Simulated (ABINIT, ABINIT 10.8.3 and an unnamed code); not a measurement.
# CdSe (F-43m): one GW calculation in two programs

At matched settings, how closely do two programs agree for CdSe (F-43m)?

Main program and level: ABINIT 10.8.3 and the unnamed code; PBE and many-body steps on it, plane waves.

### 1. Set-up

Symmetry: F-43m, No. 216, cubic system. Conventional cell: a = 6.141 Å, b = 6.141 Å, c = 6.141 Å, α = 90.00°, β = 90.00°, γ = 90.00°. Cd has 4 Se at 2.66 Å nearest. Nearest to Se lie 4 Cd at 2.66 Å. Farther neighbours and most contacts between anions are not listed.

The cell and positions are those that the Materials Project relaxed with its own functionals (PBE, PBE+U or r2SCAN), kept fixed.

### 2. Empty states on the mesh, 4×4×4 mesh, 591 bands

This step: ABINIT 10.8.3; DFT, PBE, plane waves, norm-conserving pseudopotentials.

The sums over transitions need many empty states on a uniform mesh; this step solves for them.

run.abi reads:

```
acell 3*1.0 Angstrom
rprim 
  -0.000000000000 3.070271198600 3.070271198600
  3.070271198600 -0.000000000000 3.070271198600
  3.070271198600 3.070271198600 0.000000000000
ntypat 2
znucl 48 34
natom 2
typat 1 2
xred 
  0.000000000000 0.000000000000 0.000000000000
  0.750000000000 0.750000000000 0.750000000000
pp_dirpath "pseudos"
pseudos "Cd.upf, Se.upf"
ecut 48
ngkpt 4 4 4
nshiftk 1
shiftk 0 0 0
kptopt 1
chksymbreak 0
iscf -2
irdden 1
istwfk *1
nband 591
nbdbuf 52
tolwfr 1e-09
nstep 60
prtvol 0
indata_prefix "in"
outdata_prefix "out"
tmpdata_prefix "tmp"
```

Started as:

```
$ OMP_NUM_THREADS=1 mpirun -n 8 abinit run.abi > log
```

Numbers of over 12 decimals in the logs are rounded to 6 here.

What it wrote:

```text
.Version 10.8.3 of ABINIT. v10.8.2 released Aug 2026.

 Symmetries : space group F-4 3 m (#216); Bravais cF (face-center cubic)
[... echo of the input left out ...]
== DATASET  1 ==================================================================
-   mpi_nproc: 8, omp_nthreads: 1 (-1 if OMP is not activated)

--- !DatasetInfo
iteration_state: {dtset: 1, }
dimensions: {natom: 2, nkpt: 8, mband: 591, nsppol: 1, nspinor: 1, nspden: 1, mpw: 6230, }
cutoff_energies: {ecut:  48.0, pawecutdg:  -1.0, }
[...]
9.49188    9.49188    9.52053    9.52054    9.52057    9.54461    9.54465    9.57485
   9.63989    9.64002    9.64189    9.65809    9.65855    9.65970    9.71058    9.71261
   9.71607    9.72040    9.72866    9.75746    9.75850    9.76565    9.78091
 prteigrs : prtvol=0 or 1, do not print more k-points.

== END DATASET(S) ==============================================================
================================================================================

 -outvars: echo values of variables after computation  --------
            nband         591
             nkpt           8
          spgroup         216
 [... the other variables as echoed above ...]

 Calculation completed.
```

This step gave:

* gap: 0.5472 eV
* k of the valence top: 0, 0, 0
* k of the conduction bottom: 0, 0, 0
* least direct gap: 0.5472 eV
* k points computed: 8
* lowest point of the top converged band, above the valence top: 233.1278 eV

On this mesh the gap is 0.547 eV.

The density comes from a self-consistent run that is not shown.

### 3. Screening, 4×4×4 mesh, 232 bands, screening to 247.6 eV

The RPA dielectric matrix is built and inverted for each q.

This step: RPA screening on PBE, plane waves, norm-conserving pseudopotentials.

run.abi: that of step 2 with these lines changed.

```diff
@@ -20,10 +20,11 @@
 chksymbreak 0
-iscf -2
-irdden 1
 istwfk *1
-nband 591
-nbdbuf 52
-tolwfr 1e-09
-nstep 60
-prtvol 0
+occopt 1
+irdwfk 1
+optdriver 3
+nband 232
+ecuteps 9.1
+inclvkb 2
+awtr 1
+symchi 1
 indata_prefix "in"
```

What it wrote:

```text
.Version 10.8.3 of ABINIT. v10.8.2 released Aug 2026.

 Symmetries : space group F-4 3 m (#216); Bravais cF (face-center cubic)
[... echo of the input left out ...]
== DATASET  1 ==================================================================
-   mpi_nproc: 8, omp_nthreads: 1 (-1 if OMP is not activated)

--- !DatasetInfo
iteration_state: {dtset: 1, }
dimensions: {natom: 2, nkpt: 8, mband: 232, nsppol: 1, nspinor: 1, nspden: 1, mpw: 6230, }
cutoff_energies: {ecut:  48.0, pawecutdg:  -1.0, }
electrons: {nelect:   4.40000000E+01, charge:   0.00000000E+00, occopt:   1.00000000E+00, tsmear:   1.00000000E-02, }

 SCREENING: Calculation of the susceptibility and dielectric matrices

 Based on a program developped by R.W. Godby, V. Olevano, G. Onida, and L. Reining.
 Incorporated in ABINIT by V. Olevano, G.-M. Rignanese, and M. Torrent.
.Using double precision arithmetic ; gwpc =  8

[... cell and pseudopotentials left out ...]
--------------------------------------------------------------------------------

 ==== K-mesh for the wavefunctions ====
 Number of points in the irreducible wedge :     8
[... list of points left out ...]
 Together with 24 symmetry operations and time-reversal symmetry
 yields    64 points in the full Brillouin Zone.

 ==== Q-mesh for the screening function ====
 Number of points in the irreducible wedge :     8
[... list of points left out ...]
 Together with 24 symmetry operations and time-reversal symmetry
 yields    64 points in the full Brillouin Zone.

 setmesh: FFT mesh size selected  =    40x   40x   40
          total number of points  =        64000

 vcoul_init : cutoff-mode = AUXILIARY_FUNCTION
 q-points for optical limit:   1
     1)      0.000010    0.000020    0.000030

- screening: taking advantage of time-reversal symmetry
- Maximum band index for partially occupied states nbvw = 22
- Remaining bands to be divided among processors   nbcw = 210
- Number of bands treated by each node ~26

 Number of electrons calculated from density =   44.0000; Expected =   44.0000
 average of density, n =  0.112641
 r_s =    1.2845
 omega_plasma =   32.3745 [eV]

 calculating chi0 at frequencies [eV] :
  1    0.000000E+00    0.000000E+00
  2    0.000000E+00    3.237453E+01

--------------------------------------------------------------------------------
  q-point number  1        q = ( 0.000000, 0.000000, 0.000000) [r.l.u.]
--------------------------------------------------------------------------------
[... chi0 elements left out ...]
 For q-point:  0.000010 0.000020 0.000030
  dielectric constant =  50.8509
  dielectric constant without local fields =  52.6798

  Average fulfillment of the sum rule on Im[epsilon] for q-point    1 :     61.82  [%]
[... wings left out ...]
  q-point number  2        q = ( 0.250000, 0.000000, 0.000000) [r.l.u.]
--------------------------------------------------------------------------------
[... chi0 elements left out ...]
  Average fulfillment of the sum rule on Im[epsilon] for q-point    2 :     68.97  [%]

 [... 6 further q-points ...]
```

Numbers from this step:

- ε∞ with local fields, on this mesh, along the program's q direction: 50.85
- the same without local fields: 52.68
- plasma frequency: 32.37 eV
- plane waves in the screening matrix: 531

Local fields lower ε∞ by 3 %.

### 4. ABINIT, norm-conserving, Godby-Needs plasmon pole

The self-energy is evaluated for the states that the input lists, and the levels follow from it, in one-shot runs by the linearised quasiparticle equation.

This step: G0W0 on PBE, plane waves, norm-conserving pseudopotentials.

run.abi: that of step 3 with these lines changed.

```diff
@@ -23,8 +23,15 @@
 irdwfk 1
-optdriver 3
+optdriver 4
 nband 232
+gwcalctyp 0
+ecutsigx 48
+symsigma 1
+nkptgw 1
+kptgw 
+  0.0000000000 0.0000000000 0.0000000000
+bdgw 
+  20 26
 ecuteps 9.1
-inclvkb 2
-awtr 1
-symchi 1
+irdscr 1
+ppmodel 1
 indata_prefix "in"
```

What it wrote:

```text
.Version 10.8.3 of ABINIT. v10.8.2 released Aug 2026.

 Symmetries : space group F-4 3 m (#216); Bravais cF (face-center cubic)
[... echo of the input left out ...]
== DATASET  1 ==================================================================
-   mpi_nproc: 8, omp_nthreads: 1 (-1 if OMP is not activated)

--- !DatasetInfo
iteration_state: {dtset: 1, }
dimensions: {natom: 2, nkpt: 8, mband: 232, nsppol: 1, nspinor: 1, nspden: 1, mpw: 6230, }
cutoff_energies: {ecut:  48.0, pawecutdg:  -1.0, }
electrons: {nelect:   4.40000000E+01, charge:   0.00000000E+00, occopt:   1.00000000E+00, tsmear:   1.00000000E-02, }

 SIGMA: Calculation of the GW corrections

 Based on a program developped by R.W. Godby, V. Olevano, G. Onida, and L. Reining.
 Incorporated in ABINIT by V. Olevano, G.-M. Rignanese, and M. Torrent.
.Using double precision arithmetic ; gwpc =  8

[... cell and pseudopotentials left out ...]
--------------------------------------------------------------------------------

 ==== K-mesh for the wavefunctions ====
 Number of points in the irreducible wedge :     8
[... list of points left out ...]
 Together with 24 symmetry operations and time-reversal symmetry
 yields    64 points in the full Brillouin Zone.

 ==== Q-mesh for screening function ====
 Number of points in the irreducible wedge :     8
[... list of points left out ...]
 Together with 24 symmetry operations and time-reversal symmetry
 yields    64 points in the full Brillouin Zone.

 vcoul_init : cutoff-mode = AUXILIARY_FUNCTION
 q-points for optical limit:   1
     1)      0.000010    0.000020    0.000030
 setmesh: FFT mesh size selected  =    54x   54x   54
          total number of points  =       157464

 Number of electrons calculated from density =   44.0000; Expected =   44.0000
 average of density, n =  0.112641
 r_s =    1.2845
 omega_plasma =   32.3745 [eV]

 === KS Band Gaps ===
  >>>> For spin  1
   Minimum direct gap =   0.5472 [eV], located at k-point      :   0.0000  0.0000  0.0000
   Fundamental gap    =   0.5472 [eV], Top of valence bands at :   0.0000  0.0000  0.0000
                                       Bottom of conduction at :   0.0000  0.0000  0.0000
 SIGMA fundamental parameters:
 PLASMON POLE MODEL  1
 number of plane-waves for SigmaX                 6183
 number of plane-waves for SigmaC and W            531
 number of plane-waves for wavefunctions          6183
 number of bands                                   232
 number of independent spin polarizations            1
 number of spinorial components                      1
 number of k-points in IBZ                           8
 number of q-points in IBZ                           8
 number of symmetry operations                      24
 number of k-points in BZ                           64
 number of q-points in BZ                           64
 number of frequencies for dSigma/dE                 9
 frequency step for dSigma/dE [eV]                0.25
 number of omega for Sigma on real axis              0
 max omega for Sigma on real axis  [eV]           0.00
 zcut for avoiding poles [eV]                     0.10

 EPSILON^-1 parameters (SCR file):
 dimension of the eps^-1 matrix on file            531
 dimension of the eps^-1 matrix used               531
 number of plane-waves for wavefunctions          6183
 number of bands                                   232
 number of q-points in IBZ                           8
 number of frequencies                               2
 number of real frequencies                          1
 number of imag frequencies                          1

 matrix elements of self-energy operator (all in [eV])

 Perturbative Calculation

--- !SelfEnergy_ee
iteration_state: {dtset: 1, }
kpoint     : [   0.000,    0.000,    0.000, ]
spin       : 1
KS_gap     :    0.547
QP_gap     :    1.185
Delta_QP_KS:    0.638
data: !SigmaeeData |
     Band     E0 <VxcDFT>   SigX SigC(E0)      Z dSigC/dE  Sig(E)    E-E0       E
       20   4.535 -15.808 -18.346   1.699   0.791  -0.264 -16.472  -0.664   3.872
       21   4.535 -15.808 -18.346   1.699   0.791  -0.264 -16.472  -0.664   3.872
       22   4.535 -15.808 -18.346   1.699   0.791  -0.264 -16.472  -0.664   3.872
       23   5.083 -11.609  -8.001  -3.639   0.814  -0.229 -11.635  -0.026   5.057
       24  10.480 -10.303  -5.713  -4.420   0.810  -0.234 -10.166   0.138  10.618
       25  10.480 -10.303  -5.713  -4.420   0.810  -0.234 -10.166   0.138  10.618
       26  10.480 -10.303  -5.713  -4.420   0.810  -0.234 -10.166   0.138  10.618

== END DATASET(S) ==============================================================
================================================================================

 -outvars: echo values of variables after computation  --------
           etotal      0.0000000000E+00
            nband         232
             nkpt           8
          spgroup         216
 [... the other variables as echoed above ...]

 Calculation completed.
```

This step gave:

```yaml
g0w0_gap_on_the_points_computed: 1.185 eV
starting_gap_on_the_mesh: 0.5472 eV
k_of_the_valence_top: 0, 0, 0
k_of_the_conduction_bottom: 0, 0, 0
z_at_the_valence_top: 0.791
z_at_the_conduction_bottom: 0.814
least_direct_g0w0_gap_on_the_computed_points: 1.185 eV
```

The gap on the mesh goes from 0.55 eV to 1.19 eV, a correction of +0.64 eV.

### 5. The unnamed code, norm-conserving, Godby-Needs plasmon pole

This step: unnamed code; G0W0 on PBE, plane waves, norm-conserving pseudopotentials.

Now the one-shot GW correction: screening in the RPA, then the self-energy of the levels asked for.

input.yaml reads:

```yaml
crystal:
  lattice:
    - [0.0, 3.0702711986, 3.0702711986]
    - [3.0702711986, 0.0, 3.0702711986]
    - [3.0702711986, 3.0702711986, 0.0]
  atoms:
    - { symbol: Cd, position: [0.0, 0.0, 0.0] }
    - { symbol: Se, position: [0.75, 0.75, 0.75] }
kpoints:
  mp_grid: { grid: [4, 4, 4] }
hamiltonian:
  xc: pbe
  pseudopotentials: { kind: nc, accuracy: stringent }
scf:
  occupations: { method: fixed }
gw:
  n_empty_bands: 210
  ecut_chi: 247.62
  qp_bands: [v2, c2]
  qp_kpoints: [[0.0, 0.0, 0.0]]
  screening: { model: godby_needs }
  pair_densities: pseudo
  plasmon_pole_fit_frequency: 32.3745
basis:
  ecutwfc: 1306.15
```

Started as:

```
$ dft run input.yaml --threads 8 --pin off --max-ram 14745MiB --backend cpu --events-out ev --progress --plain --runs-dir out
```

What it wrote:

```text
Warning: basis.ecutwfc = 1306.15 eV is below the records' recommended 1632.683175 eV, and the density's cutoff is lower with it unless basis.ecutrho_ratio is high enough to keep the records' density cutoff: compare with a run at a higher cutoff
Warning: basis.ecutrho_ratio 4 (ecutrho = 5224.6 eV, dense FFT grid 54×54×54): the grid does not resolve the core-correction charge of Se (measure 0.09 e/Å^2.5); warned from 0.08. The energy and each atom's force then go with where the atoms sit on the grid: [figures from the program's tests cut] If this deck is also warned that a cutoff or its ratio is below what is recommended, mend that before anything below. First try basis.xc_grid, which is 1 on this run (the dense grid itself), where it is not refused (2, then 3). Above 1 the core-correction charge is laid on the exchange–correlation grid, and this warning is never given, whether or not the level is enough: [rest of the remark cut]
Engine: dft, x86_64-unknown-linux-gnu
Pseudopotentials: kind: nc
Pseudopotential: Cd, nc, valence charge 20, recommended cutoff 1632.683175 eV (normal), Cd.nc.paw (PseudoDojo's, or run here from an input of PseudoDojo's; its table is named by hamiltonian.pseudopotentials.accuracy)
Pseudopotential: Se, nc, valence charge 24, recommended cutoff 1414.992085 eV (normal), Se.nc.paw (PseudoDojo's, or run here from an input of PseudoDojo's; its table is named by hamiltonian.pseudopotentials.accuracy)
Functional definition: PBE
  parameter kappa = 0.804
  parameter beta = 0.066725
  exchange = pbe_x(kappa = kappa, mu = beta*pi^2/3)
  correlation = pbe_c(beta = beta)
Crystal: 2 atoms, lattice volume = 57.884 Å³
Basis set: ecut = 1306.15 eV, 6183 PW (Γ)
Bands: 27, of which v1, the nominal top of the filled ones, is band 22 counted from 1 (21 counted from 0)
Symmetry: 24 space group operations
Space group: F-43m (ITA 216), of the structure as read, at distance tolerance 3.9e-5 Å
k-points: 8 of 64 (time reversal used)
Non-local potential: Cd, projectors of the file, l = 0: 2, l = 1: 2, l = 2: 2
Non-local potential: Se, projectors of the file, l = 0: 2, l = 1: 2, l = 2: 2
Initial density: superposition of atomic densities (chi_scale 0.1, normalization cell, long waves kept (reshape's long-wave potential 0.00 eV rms))
Initial wavefunctions: pseudopotential atomic-orbital guess
Functional: x = pbe(κ = 0.804, μ = 0.219515), c = pbe(β = 0.066725)
SCF iter   1: F=—  HF=-13973.737843 eV  |F-HF|=—  |Δ(HF+E_count)|=         —  Δρ=8.69e-2  dr2=3.97e0  ethr=3.10e-3  ⟨swp⟩=5.5  Hψ=812  notcnv=0  defer=20
preconditioner: auto → none  [insulator: Δε(μ)=0.001 eV  Ē_g=13.759 eV  n_scr=14 (ndim 8)  ℏωp=20.7 eV  f_vac=0.232  ε∞_Penn≈3.3]
SCF iter   2: F=—  HF=-13972.395974 eV  |F-HF|=—  |Δ(HF+E_count)|=    1.34e0  Δρ=3.19e-2  dr2=4.97e-1  ethr=3.10e-3  ⟨swp⟩=3.2  Hψ=553  notcnv=0  defer=18
SCF iter   3: F=—  HF=-13972.242945 eV  |F-HF|=—  |Δ(HF+E_count)|=   1.53e-1  Δρ=1.14e-2  dr2=3.44e-2  ethr=1.13e-3  ⟨swp⟩=3.0  Hψ=328  notcnv=0  defer=21
SCF iter   4: F=—  HF=-13972.235493 eV  |F-HF|=—  |Δ(HF+E_count)|=   7.45e-3  Δρ=3.56e-3  dr2=3.93e-3  ethr=7.81e-5  ⟨swp⟩=2.4  Hψ=434  notcnv=0  defer=21
SCF iter   5: F=—  HF=-13972.234070 eV  |F-HF|=—  |Δ(HF+E_count)|=   1.42e-3  Δρ=9.33e-4  dr2=9.92e-5  ethr=8.94e-6  ⟨swp⟩=3.0  Hψ=396  notcnv=0  defer=21
SCF iter   6: F=—  HF=-13972.234051 eV  |F-HF|=—  |Δ(HF+E_count)|=   1.89e-5  Δρ=1.23e-4  dr2=5.78e-6  ethr=2.25e-7  ⟨swp⟩=2.0  Hψ=380  notcnv=0  defer=21
SCF iter   7: F=-13972.234051 eV  HF=-13972.234051 eV  |F-HF|=9.24e-8  |Δ(HF+E_count)|=   5.74e-7  Δρ=1.79e-5  dr2=5.06e-8  ethr=2.27e-10  ⟨swp⟩=10.9  Hψ=1169  notcnv=0
SCF 1 converged in 7 iterations: F = -13972.234051 eV  dr2 = 5.06e-8
NSCF: frozen V_eff on 8 k-points
G₀W₀ screening: q 1/8
[... further progress lines ...]
NSCF: frozen V_eff on 1 k-points
SCF converged after 7 iterations
Free energy (F): -13972.234051 eV
Harris-Foulkes:  -13972.234051 eV  (|F-HF|=9.24e-8)
Internal energy: -13972.234051 eV  (E = F + TS)
E sigma→0 (E₀):  -13972.234051 eV
Fermi energy:    7.699329 eV
--- Per-component energies (eV) ---
  E_band       = -2111.552604
  E_kinetic    = 5661.711693
  E_local      = -15723.624072  (includes V_loc(G=0)·N_el)
  E_nonlocal   = -2077.509303
  E_hartree    = 5759.707317
  E_xc         = -1443.096381
  E_vxc        = -1491.538230  (∫ρ·V_xc dr)
  E_ewald      = -6149.423304
  E_smearing   = -0.000000  (= −TS)
  E_closure    = 0.000000  (closes the sum)
  Σ components = -13972.234051   (vs F -13972.234051, Δ=0.00e0)
--- Band table (eV; the first three rows and the last of 8) ---
  k-point 0: bands = [... 18 lower, 0.1715, 7.6993, 7.6993, 7.6993, 8.2332, 13.6258, 13.6258, 13.6258, ... 1 higher]
  k-point 1: bands = [... 18 lower, 0.1735, 5.1009, 7.3187, 7.3187, 9.9318, 13.6058, 14.1290, 14.1290, ... 1 higher]
  k-point 2: bands = [... 18 lower, 0.4477, 3.4718, 6.9895, 6.9895, 10.0433, 14.1304, 14.1304, 15.0191, ... 1 higher]
  k-point 7: bands = [... 18 lower, 0.6224, 3.8403, 5.5703, 5.6083, 12.6008, 12.9085, 14.1047, 15.2990, ... 1 higher]
--- G₀W₀: ω_p = 32.3745 eV, 64 q-points, 210 empty bands' worth ---
  eigenvalues of the whole cell's RPA ε∞ on this k-mesh (on a slab, of 1 + 4πα/V) = 52.3871, 52.3871, 52.3871; static W/v taken at q = 0 is 0.019089
  GN-PPA: 5102422/16753513 pairs with Re ω̃² < 0 across q-mesh
  bands read: the sum over 232 bands ends inside a degenerate multiplet in 4 slots, whose members it reads at an even weight; the widest, k=0: bands 232 to 234 (counted from 1) at 1/3 each
    ik  band        ε_KS         Σx   Σc(E_QP)       V_xc       Z   E_QP_lin       E_QP  E_QP is
     0    21      7.6993   -18.4618     1.9707   -15.7923  0.7884     6.9973     7.0004  root
     0    22      7.6993   -18.4618     1.9707   -15.7923  0.7884     6.9973     7.0004  root
     0    23      8.2332    -8.0227    -3.7010   -11.6225  0.8130     8.1320     8.1319  root
     0    24     13.6258    -5.7253    -4.4767   -10.3065  0.8077    13.7304    13.7303  root
```

The job ended after 11 s (8 threads; peak memory 2.9 GiB; 75 s of CPU time).

In the SCF lines HF is the Harris–Foulkes energy and dr2 the Hartree energy of the density residual, in eV; the loop may stop once dr2 is under the threshold and the program's other checks hold. Hψ counts applications of the Hamiltonian.

Numbers from this step:

- G0W0 gap on the points computed: 1.131 eV
- starting gap on the mesh: 0.5338 eV
- Z at the valence top: 0.7884
- Z at the conduction bottom: 0.8130
- k of the valence top: 0, 0, 0
- k of the conduction bottom: 0, 0, 0
- gap by the linearised equation: 1.135 eV

Against G0W0 in ABINIT (4×4×4 mesh, 232 bands, screening to 247.6 eV, Godby-Needs plasmon pole), the gap moves by −0.054 eV.

(Part 1 of 2 ends here.)

[Paths, hosts, dates, memory and timing lines, banners, echoed tables and standing remarks are left out of the program output.]

[Logs are printed without paths, hosts, clocks, repeated set-up lines and the standing remarks that a program may print on its own settings, such as how far it seeks lower states.]

[Runs of the session that timed out or met a known fault of the program may be left out.]

[Hosts, paths, dates, database ids (printed as entryN), source tags and the programs' standing remarks are cut or masked in the printed files.]

[G0W0 gaps are taken among the corrected bands and points alone; a level outside them can change the order at an edge.]

[Where the unnamed code stands beside ABINIT at settings called matched, ABINIT's density can come from a denser mesh and the files from another edition; pairs whose starting gaps differed by over 0.03 eV were left out, so agreement reads better than it is.]
